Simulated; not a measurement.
## LaNbO4 (I4_1/a):H_i (+1), local modes and isotope shifts

Aim: the vibrational modes that H_i brings to LaNbO4 (I4_1/a) at charge +1. Model: a cell of 48 host atoms with 1 H put in, relaxed beforehand.

Method: plane-wave PAW DFT, LDA; finite-displacement force constants among the atoms nearest to a defect, the others at rest.

### 1. Set-up

The cell holds 49 atoms: 8 La, 8 Nb, 32 O and 1 H. Cell: a = 7.533 Å, b = 7.533 Å, c = 11.315 Å, α = 90.0°, β = 90.0°, γ = 90.0°. It derives from LaNbO4 (space group I4_1/a). Nearest the centre at fractional (0.000, 1.000, 0.285): H49 at 0.91 Å, O27 at 1.74 Å, O22 at 1.88 Å, O17 at 2.11 Å, O32 at 2.21 Å, O35 at 2.33 Å, O46 at 2.35 Å, Nb9 at 2.52 Å. The cell carries charge +1.

The cell's shortest repeat is 7.5 Å.

### 2. Vibrational modes, charge +1

Displacing only the atoms next to the defect is far cheaper than the whole cell and serves for modes that stay there; each atom costs up to six self-consistent solves.

The 7 atoms nearest to the defect's light atom are displaced in turn, the others stay at rest.

Input file phon.qp1/input.yaml:

```yaml
crystal:
  lattice:
    - [5.3268258, 5.3268258, 0.0]
    - [-5.3268258, 5.3268258, 0.0]
    - [0.0, 0.0, 11.31488609]
  atoms:
    - { symbol: La, position: [0.00450520482, -0.00059354157, -0.00730250609] }
    - { symbol: La, position: [0.00468711338, 0.4966506576, 0.50408264912] }
    - { symbol: La, position: [0.49638718446, -0.00624198973, 0.50213423929] }
    - { symbol: La, position: [0.49985252549, 0.50421667773, -0.00204609813] }
    - { symbol: La, position: [0.25426910487, 0.25464008212, 0.24934561244] }
    - { symbol: La, position: [0.25165023126, 0.74622950542, 0.74989165348] }
    - { symbol: La, position: [0.75168524556, 0.24868292047, 0.75052897251] }
    - { symbol: La, position: [0.74325184518, 0.74797368066, 0.25233658769] }
    - { symbol: Nb, position: [-0.00022989418, -0.00554781819, 0.50700241842] }
    - { symbol: Nb, position: [0.00070248344, 0.50387303081, -0.00440433634] }
    - { symbol: Nb, position: [0.50155236836, 0.00807140194, -0.00895529838] }
    - { symbol: Nb, position: [0.50327658709, 0.490355789, 0.50523650815] }
    - { symbol: Nb, position: [0.25446078943, 0.24521120912, 0.74969124135] }
    - { symbol: Nb, position: [0.24317978975, 0.7536868525, 0.2532489495] }
    - { symbol: Nb, position: [0.7461830797, 0.27943526872, 0.26809170283] }
    - { symbol: Nb, position: [0.75176769117, 0.74388918011, 0.74761054286] }
    - { symbol: O, position: [0.19892971453, 0.03228032878, 0.41452029834] }
    - { symbol: O, position: [0.21118058206, 0.54143375937, 0.91256833119] }
    - { symbol: O, position: [0.71787518154, 0.04667535585, 0.91739620185] }
    - { symbol: O, position: [0.70226982999, 0.50092411255, 0.40019156243] }
    - { symbol: O, position: [0.21910370135, 0.45181141906, 0.66344521787] }
    - { symbol: O, position: [0.18130701284, 0.96278877952, 0.17359731365] }
    - { symbol: O, position: [0.70866357157, 0.45807093476, 0.16231600071] }
    - { symbol: O, position: [0.71289159938, 0.9522418414, 0.66565556942] }
    - { symbol: O, position: [0.28029647811, 0.0392609238, 0.66137359719] }
    - { symbol: O, position: [0.29657268198, 0.55342390428, 0.16551593946] }
    - { symbol: O, position: [0.82885851217, 0.05370883156, 0.18764746866] }
    - { symbol: O, position: [0.77570554457, 0.53957494947, 0.65480531359] }
    - { symbol: O, position: [0.30175837633, 0.45766260927, 0.41684496877] }
    - { symbol: O, position: [0.28939395873, 0.95858238479, 0.91253374024] }
    - { symbol: O, position: [0.79228161127, 0.46270102436, 0.91058798526] }
    - { symbol: O, position: [0.79596765773, 0.94914173943, 0.4206974267] }
    - { symbol: O, position: [0.45609579495, 0.27198587278, 0.8442672343] }
    - { symbol: O, position: [0.45320144565, 0.79153995719, 0.33622410969] }
    - { symbol: O, position: [0.96612732368, 0.29650494298, 0.33776961005] }
    - { symbol: O, position: [0.95548337236, 0.77793844775, 0.83708768681] }
    - { symbol: O, position: [0.46914729097, 0.20067173926, 0.08975541218] }
    - { symbol: O, position: [0.46637066261, 0.70042986807, 0.58572503937] }
    - { symbol: O, position: [0.95764728948, 0.20538097193, 0.58711981084] }
    - { symbol: O, position: [0.95904872274, 0.70370241445, 0.08755045821] }
    - { symbol: O, position: [0.04676517358, 0.30131914456, 0.08189445246] }
    - { symbol: O, position: [0.03619155096, 0.78578677846, 0.5921938279] }
    - { symbol: O, position: [0.53047161115, 0.28500830803, 0.5927934081] }
    - { symbol: O, position: [0.5453085159, 0.81314173532, 0.0862303805] }
    - { symbol: O, position: [0.04738932282, 0.21449986746, 0.83439912242] }
    - { symbol: O, position: [0.04074988607, 0.70066836841, 0.3379303523] }
    - { symbol: O, position: [0.54069452692, 0.19970385886, 0.33768256179] }
    - { symbol: O, position: [0.54775488791, 0.71773307744, 0.83815819648] }
    - { symbol: H, position: [-0.04614096831, 0.03347173803, 0.21426539338] }
  host:
    repeats: [1, 1, 1]
    atoms:
      - { symbol: La, position: [0.0, 0.0, 0.0] }
      - { symbol: La, position: [0.0, 0.5, 0.5] }
      # ... 46 more atoms of the perfect host
total_charge: 1
basis:
  ecutwfc: 700
  xc_grid: 2
hamiltonian:
  xc: lda
kpoints:
  mp_grid: { grid: [1, 1, 1] }
scf:
  occupations: { method: fermi_dirac, width: 0.01 }
  max_iter: 80
output: {}
checkpoint:
  read: "../qp1.relax_smeared.run"
  write: "../phon.qp1.run"
  compress: false
  write_wavefunctions: false
  write_every: 100000
phonons:
  supercell: [1, 1, 1]
  displaced_sites: [0, 14, 21, 26, 34, 40, 48]
```

Run with:

```console
dft run input.yaml --threads 4 --pin off --max-ram 7536MiB --backend cpu --events-out ev --progress --plain --runs-dir out
```

Numbers of over 12 decimals in the logs are rounded to 6 here.

Output:

```text
[... repeated set-up lines and file paths are left out, and long positions are rounded to six places ...]
Engine: dft, x86_64-unknown-linux-gnu
Pseudopotentials: kind: paw
Pseudopotential: La, paw, valence charge 11, recommended cutoff 420 eV (normal), La.paw
Pseudopotential: Nb, paw, valence charge 13, recommended cutoff 420 eV (normal), Nb.paw
Pseudopotential: O, paw, valence charge 6, recommended cutoff 420 eV (normal), O.paw
Pseudopotential: H, paw, valence charge 1, recommended cutoff 420 eV (normal), H.paw
Functional definition: SPW92
  exchange = slater_x
  correlation = pw_c
Crystal: 49 atoms, lattice volume = 642.121 Å³
Basis set: ecut = 700 eV, 27045 PW (Γ), exchange–correlation on 144×144×200 points (8 copies of the dense FFT grid, shifted against one another)
Bands: 241, of which v1, the nominal top of the filled ones, is band 192 counted from 1 (191 counted from 0)
Symmetry: 1 space group operations
k-points: 1
Non-local potential: La, projectors of the file, l = 0: 3, l = 1: 2, l = 2: 2, l = 3: 3
Non-local potential: Nb, projectors of the file, l = 0: 3, l = 1: 2, l = 2: 2, l = 3: 1
Non-local potential: O, projectors of the file, l = 0: 2, l = 1: 2, l = 2: 1
Non-local potential: H, projectors of the file, l = 0: 2, l = 1: 1
PAW form: soft (Blöchl's): semilocal exchange-correlation on the pseudo side does not see the compensation charge
PAW frozen core: La, regenerated for the run's functional, and the local potential with it (the file was generated under x = pbe(κ = 0.804, μ = 0.219515), c = pbe(β = 0.066725))
PAW frozen core: Nb, regenerated for the run's functional, and the local potential with it (the file was generated under x = pbe(κ = 0.804, μ = 0.219515), c = pbe(β = 0.066725))
PAW frozen core: O, regenerated for the run's functional, and the local potential with it (the file was generated under x = pbe(κ = 0.804, μ = 0.219515), c = pbe(β = 0.066725))
PAW one-centre angular grid: La, 590 points (default); XC on 64 Gauss nodes
PAW one-centre angular grid: Nb, 590 points (default); XC on 64 Gauss nodes
PAW one-centre angular grid: O, 110 points (default); XC on 64 Gauss nodes
PAW one-centre angular grid: H, 110 points (default); XC on 64 Gauss nodes
Initial density: read from a saved state, or passed on in memory by an earlier SCF of this step, an earlier step, the calling program or the single point that the run made first
Initial wavefunctions: those read from a saved state, or passed on in memory by an earlier step or the calling program
Functional: x = slater, c = lda
iter 1 solved again at ethr=1.54e-11 eV; its pass at ethr=3.10e-3 eV (dr2=5.93e-8 eV) is discarded
SCF iter   1: F=—  HF=-102016.949936 eV  |F-HF|=—  |Δ(HF+E_count)|=         —  Δρ=3.25e-6  dr2=5.93e-8  ethr=1.54e-11  ⟨swp⟩=3.0  Hψ=678  notcnv=0
preconditioner: auto → Resta (q_TF=auto, 2.504 Å⁻¹)  ε∞=5.6  [insulator: Δε(μ)=3.760 eV  Ē_g=11.864 eV  σ=0.010 eV  W_gap=1.00  n_scr=172 (ndim 8)  ℏωp=25.5 eV  f_vac=0.021  D(μ)=0.00/eV (n_scr^D=0)  ε∞_Penn≈5.6]
SCF iter   2: F=—  HF=-102016.949936 eV  |F-HF|=—  |Δ(HF+E_count)|=   7.45e-9  Δρ=1.40e-6  dr2=1.29e-8  ethr=1.54e-11  ⟨swp⟩=2.0  Hψ=393  notcnv=0
SCF iter   3: F=—  HF=-102016.949936 eV  |F-HF|=—  |Δ(HF+E_count)|=  5.82e-10  Δρ=7.84e-7  dr2=4.79e-9  ethr=3.37e-12  ⟨swp⟩=2.0  Hψ=393  notcnv=0
SCF iter   4: F=—  HF=-102016.949936 eV  |F-HF|=—  |Δ(HF+E_count)|=  4.22e-10  Δρ=6.53e-7  dr2=2.51e-9  ethr=1.25e-12  ⟨swp⟩=2.0  Hψ=393  notcnv=0
SCF iter   5: F=—  HF=-102016.949936 eV  |F-HF|=—  |Δ(HF+E_count)|=  3.06e-10  Δρ=1.25e-7  dr2=1.20e-10  ethr=1.00e-12  ⟨swp⟩=2.0  Hψ=384  notcnv=0
SCF iter   6: F=-102016.949936 eV  HF=-102016.949936 eV  |F-HF|=5.82e-11  |Δ(HF+E_count)|=    0.00e0  Δρ=5.09e-8  dr2=1.67e-11  ethr=1.00e-12  ⟨swp⟩=4.0  Hψ=781  notcnv=0
SCF 1 converged in 6 iterations: F = -102016.949936 eV  dr2 = 1.67e-11
[...]
SCF 9 converged in 4 iterations: F = -102016.949889 eV  dr2 = 2.57e-12
[...]
SCF 10 converged in 9 iterations: F = -102016.949905 eV  dr2 = 2.29e-12
[...]
SCF 11 converged in 4 iterations: F = -102016.949904 eV  dr2 = 1.36e-12
[...]
SCF 12 converged in 9 iterations: F = -102016.949902 eV  dr2 = 2.76e-12
[...]
SCF 13 converged in 4 iterations: F = -102016.949896 eV  dr2 = 1.56e-12
[...]
SCF 14 converged in 9 iterations: F = -102016.949891 eV  dr2 = 5.25e-12
[...]
SCF 39 converged in 4 iterations: F = -102016.949889 eV  dr2 = 2.51e-12
[...]
SCF 40 converged in 10 iterations: F = -102016.949885 eV  dr2 = 5.22e-13
[...]
SCF 41 converged in 4 iterations: F = -102016.949891 eV  dr2 = 2.70e-12
[...]
SCF 42 converged in 9 iterations: F = -102016.949906 eV  dr2 = 4.25e-12
[...]
SCF 43 converged in 4 iterations: F = -102016.949897 eV  dr2 = 1.26e-12
SCF converged after 6 iterations
Free energy (F): -102016.949936 eV
Harris-Foulkes:  -102016.949936 eV  (|F-HF|=5.82e-11)
Internal energy: -102016.949936 eV  (E = F + TS)
E sigma→0 (E₀):  -102016.949936 eV
Fermi energy:    10.890394 eV
--- Per-component energies (eV) ---
  E_band       = -1325.540402
  E_kinetic    = 10304.882842
  E_local      = -21067.774017  (includes V_loc(G=0)·N_el)
  E_nonlocal   = 3370.165740
  E_hartree    = 7276.021217
  E_xc         = -4836.203122
  E_vxc        = -5881.263663  (∫ρ·V_xc dr)
  E_paw        = -70380.451037  (= ΣΔE_a)
  E_vpaw       = -2603.601174  (= ΣTr[D̂ρ^β])
  E_aug_tail   = 0.007462  (compensation charges beyond the density's cutoff)
  E_ewald      = -26692.687792
  E_core_change = 9.088773  (= ΣΔE_core)
  E_smearing   = -0.000000  (= −TS)
  E_closure    = -0.000000  (closes the sum)
  E_deformation_potential = 19.481850  (in the stress; not in F)
  Σ components = -102016.949936   (vs F -102016.949936, Δ=0.00e0)
--- Forces (eV/Å), atoms counted from 1 ---
  atom   1  La    -0.00129689    -0.00082246    -0.00295615
  atom   2  La     0.00033738     0.00192170     0.00146095
  [... 5 atoms left out ...]
  atom   8  La    -0.00295594    -0.00063446     0.00115811
  atom   9  Nb     0.00021182    -0.00013462    -0.00145305
  [... 4 atoms left out ...]
  atom  14  Nb    -0.00015973     0.00052799     0.00013652
  [... 2 atoms left out ...]
  atom  17  O      0.00258706     0.00088795    -0.00186620
  [... 4 atoms left out ...]
  atom  22  O      0.00100571    -0.00054359     0.00011764
  [... 4 atoms left out ...]
  atom  27  O     -0.00671712    -0.00354625    -0.00466259
  [... 4 atoms left out ...]
  atom  32  O     -0.00196948     0.00061462     0.00143605
  [... 2 atoms left out ...]
  atom  35  O      0.00052475    -0.00117656     0.00186036
  [... 10 atoms left out ...]
  atom  46  O     -0.00055062    -0.00137733    -0.00007514
  [... 2 atoms left out ...]
  atom  49  H      0.00449944     0.00325972     0.00410783
  max |Σ_I F_I| component: 1.87e-6 eV/Å
--- Band table (eV) ---
  k-point 0: bands = ["-45.0868", "-44.8396", "-44.6855", "-44.6772", [... 233 left out ...] "14.8433", "14.8575", "14.8733", "14.8951"]
--- Phonons: 42 displaced members + reference (amplitude 0.0025 Å, Σ member SCF iterations 285) ---
  symmetry images taken by strict's conditions (phonons.symmetry_images: auto; settled by no image being taken that strict refuses)
  force constants formed among 7 of 49 sites (La 0, Nb 14, O 21, O 26, O 34, O 40, H 48); the other 42 at rest. The modes move the named sites alone.
  the frequencies, the zero-point energy and the sums are of the block with the acoustic sum rule laid on its rows. Row sums over every site: 2.5e-4 eV/Å² at the most
  transpose residual: 2.5e-4 eV/Å²
  largest component of a force at the reference: 6.7e-3 eV/Å on a named site, 3.5e-3 eV/Å on a site at rest
  frequencies among the named sites at Γ of the cell (cm⁻¹): 131.07 142.19 162.84 169.46 209.07 225.05 235.44 249.03 310.29 329.22 352.31 384.25 397.61 412.47 514.51 626.25 681.60 738.05 857.74 978.77 3195.37
  unstable modes among the named sites: 0
  frequencies as built, with no sum rule (cm⁻¹): 131.07 142.19 162.84 169.46 209.08 225.05 235.44 249.03 310.29 329.22 352.31 384.25 397.61 412.47 514.51 626.25 681.60 738.05 857.75 978.76 3195.37
  zero-point energy: 0.700671 eV/cell   skipped modes (ω ≤ 0): 0
  not written: the harmonic force-constant file, the file of eigenvectors (these modes' are written with the force constants), the density of states and the dispersion, which are of every site
```

The job ended after 4.2 min (4 threads of Intel Xeon Platinum 8259CL at 2.50GHz (Skylake/Cascade Lake), shared host; peak memory 1.7 GiB).

Frequencies (cm⁻¹): 131, 142, 163, 169, 209, 225, 235, 249, 310, 329, 352, 384, 398, 412, 515, 626, 682, 738, 858, 979, 3195.

The highest modes, neighbours within 0.3 cm⁻¹ together, with the atoms that hold the largest share of the mass-weighted motion:

```tsv
mode (cm⁻¹)	modes	mostly on	share
3195	1	H49	0.94
979	1	H49	0.95
858	1	H49	0.89
738	1	O35	0.86
682	1	O41	0.84
626	1	O22	0.83
515	1	O27	0.83
412	1	O35	0.77
398	1	4 O atoms	0.91
384	1	Nb15	0.75
352	1	4 O atoms	0.94
329	1	3 O atoms	0.64
```

Displacements in the mode at 3195 cm⁻¹, the longest set to 1:

```tsv
atom	x	y	z
H49	-0.75	-0.57	-0.34
O27	0.05	0.04	0.02
```

The same force constants with one atom's mass changed (harmonic; one of equivalent atoms and modes; a selection: the three modes with most weight on each atom were tried, and rows pass where the shift fits the atom's share). 0.113 u is the muon, whose zero-point motion makes the harmonic value poor.

```tsv
atom	mass (u)	new mass (u)	mode (cm⁻¹)	with the new mass (cm⁻¹)	old over new
H49	1.008	0.113	3195	9274	0.345
H49	1.008	0.113	979	2870	0.341
H49	1.008	2.014	3195	2327	1.373
H49	1.008	2.014	979	720	1.360
H49	1.008	3.016	3195	1955	1.634
H49	1.008	3.016	979	605	1.618
O22	15.999	17.999	626	595	1.052
O27	15.999	17.999	514	490	1.050
O22	15.999	17.999	398	388	1.024
O27	15.999	17.999	352	346	1.018
O27	15.999	17.999	310	301	1.032
O22	15.999	17.999	235	232	1.016
```

### 3. What came out

```
atoms displaced      : 7
highest modes        : 3195, 979, 858, 738 cm⁻¹
highest mode lies on : H49, share 0.94
```

The highest mode among the displaced atoms lies at 3195 cm⁻¹, with a share of 0.94 on H49. More than 3 % above the host's highest zone-centre mode (826 cm⁻¹, from a linear-response run of the host's unit cell, which may be at another functional or a lower cutoff, so it is good to some per cent) lie 3195 cm⁻¹ (H49), 979 cm⁻¹ (H49), 858 cm⁻¹ (H49). A mode above the host's spectrum can't spread into the crystal, and holding atoms can only lower the highest mode, so that one is local unless the host has higher modes off the zone centre. In the relaxed cell the nearest neighbours of H49 are O27 at 1.00 Å, O22 at 1.85 Å and O35 at 2.43 Å. Deuterium moves the 3195 cm⁻¹ mode to 2327 cm⁻¹, a ratio of 1.373 against √2 = 1.414 for a hydrogen on a fixed wall. These values are harmonic: anharmonicity lowers a free stretch of hydrogen by some per cent, and for hydrogen in a short hydrogen bond or a bridge it is much larger. Limits: harmonic modes at zero temperature, the far atoms held, one cell of 49 atoms sampled at the zone centre, and LDA's own bond lengths, which move frequencies by a few per cent.

[Logs are printed without paths, hosts, clocks, repeated set-up lines and the standing remarks that a program may print on its own settings, such as how far it seeks lower states.]

[Hosts, paths, dates, database ids (printed as entryN), source tags and the programs' standing remarks are cut or masked in the printed files.]

[For some hosts the program warned that the k-mesh of the response run may be too coarse for force constants and the static dielectric constant; such warnings are not shown here.]
